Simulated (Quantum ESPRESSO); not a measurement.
Entries from a set of simulations; values are calculated unless marked as measured.

W (Tungsten): from the cell to the phonon bands. Symmetry: Im-3m, No. 229, cubic system. The conventional cell has a = 3.132 Å, b = 3.132 Å, c = 3.132 Å, α = 90.00°, β = 90.00°, γ = 90.00°. Nearest to W lie 8 W at 2.71 Å. The calculation used DFT LDA, scalar-relativistic, plane waves, PseudoDojo norm-conserving pseudopotentials in Quantum ESPRESSO 7.5, with cutoff 77 Ry, 16×16×16 k-mesh, Marzari-Vanderbilt occupations, smearing width 0.02 Ry, response threshold 1.00e-18, 4×4×4 q-mesh in one of its runs. The space group after relaxation is Im-3m and the volume per atom is 15.4 Å³. The q mesh is 4×4×4 and the lowest mode on the q mesh (acoustic ones at the zone centre apart) is 101.4 cm⁻¹. The zero-point energy per atom is 30.3 meV, the heat capacity at 300 K is 23.7 J/(mol atoms K) and the vibrational entropy at 300 K is 32.5 J/(mol atoms K). The imaginary modes on the q mesh are none. W (Tungsten) is dynamically stable on the 4×4×4 mesh; its spectrum reaches 228 cm⁻¹. These are harmonic frequencies at zero temperature: anharmonic shifts and linewidths and thermal expansion are left out. Spin-orbit coupling is left out, which can matter for the heavy elements here. In a metal the frequencies hang on the k mesh and the smearing, most of all near Kohn anomalies.

```
CELL_PARAMETERS angstrom
1.56597 1.56597 1.56597
-1.56597 1.56597 1.56597
-1.56597 -1.56597 1.56597
ATOMIC_POSITIONS crystal
W 0.00000 0.00000 0.00000
```

Measured cost of this study's runs, whether or not they are used above (LDA, W, 1 atom), on shared hosts:

| program | run | k-mesh | cutoff | q-mesh | hardware | runs | wall time |
| --- | --- | --- | --- | --- | --- | --- | --- |
| Quantum ESPRESSO's pw.x | SCF | 8×8×8 | 77 Ry | – | 4 MPI ranks of Arm Neoverse V1 | 1 | 1.9 s |
| Quantum ESPRESSO's pw.x | cell relaxation | 16×16×16 | 92 Ry | – | 4 MPI ranks of Arm Neoverse V1 | 1 | 35 s |
| Quantum ESPRESSO's pw.x | SCF | 16×16×16 | 77 Ry | – | 4 MPI ranks of Arm Neoverse V1 | 1 | 8.7 s |
| Quantum ESPRESSO's ph.x | phonons by linear response | 16×16×16 | 77 Ry | 4×4×4 | 4 MPI ranks of Arm Neoverse V1 | 1 | 47 min |
| Quantum ESPRESSO's q2r.x | real-space force constants | 16×16×16 | 77 Ry | 4×4×4 | 1 thread of Arm Neoverse V1 | 1 | 0.45 s |
| Quantum ESPRESSO's matdyn.x | phonon dispersion | 16×16×16 | 77 Ry | 4×4×4 | 1 thread of Arm Neoverse V1 | 2 | 0.46 s each |
| Quantum ESPRESSO's matdyn.x | phonon density of states | 16×16×16 | 77 Ry | 4×4×4 | 1 thread of Arm Neoverse V1 | 1 | 4.2 s |

Each time is that of one step. Some steps read the files of earlier runs, which need not all be listed here.

[Host names and launcher messages were left out of these logs when they were recorded.]

[Logs are printed without paths, hosts, clocks, repeated set-up lines and the standing remarks that a program may print on its own settings, such as how far it seeks lower states.]

[Hosts, paths, dates, database ids (printed as entryN), source tags and the programs' standing remarks are cut or masked in the printed files.]
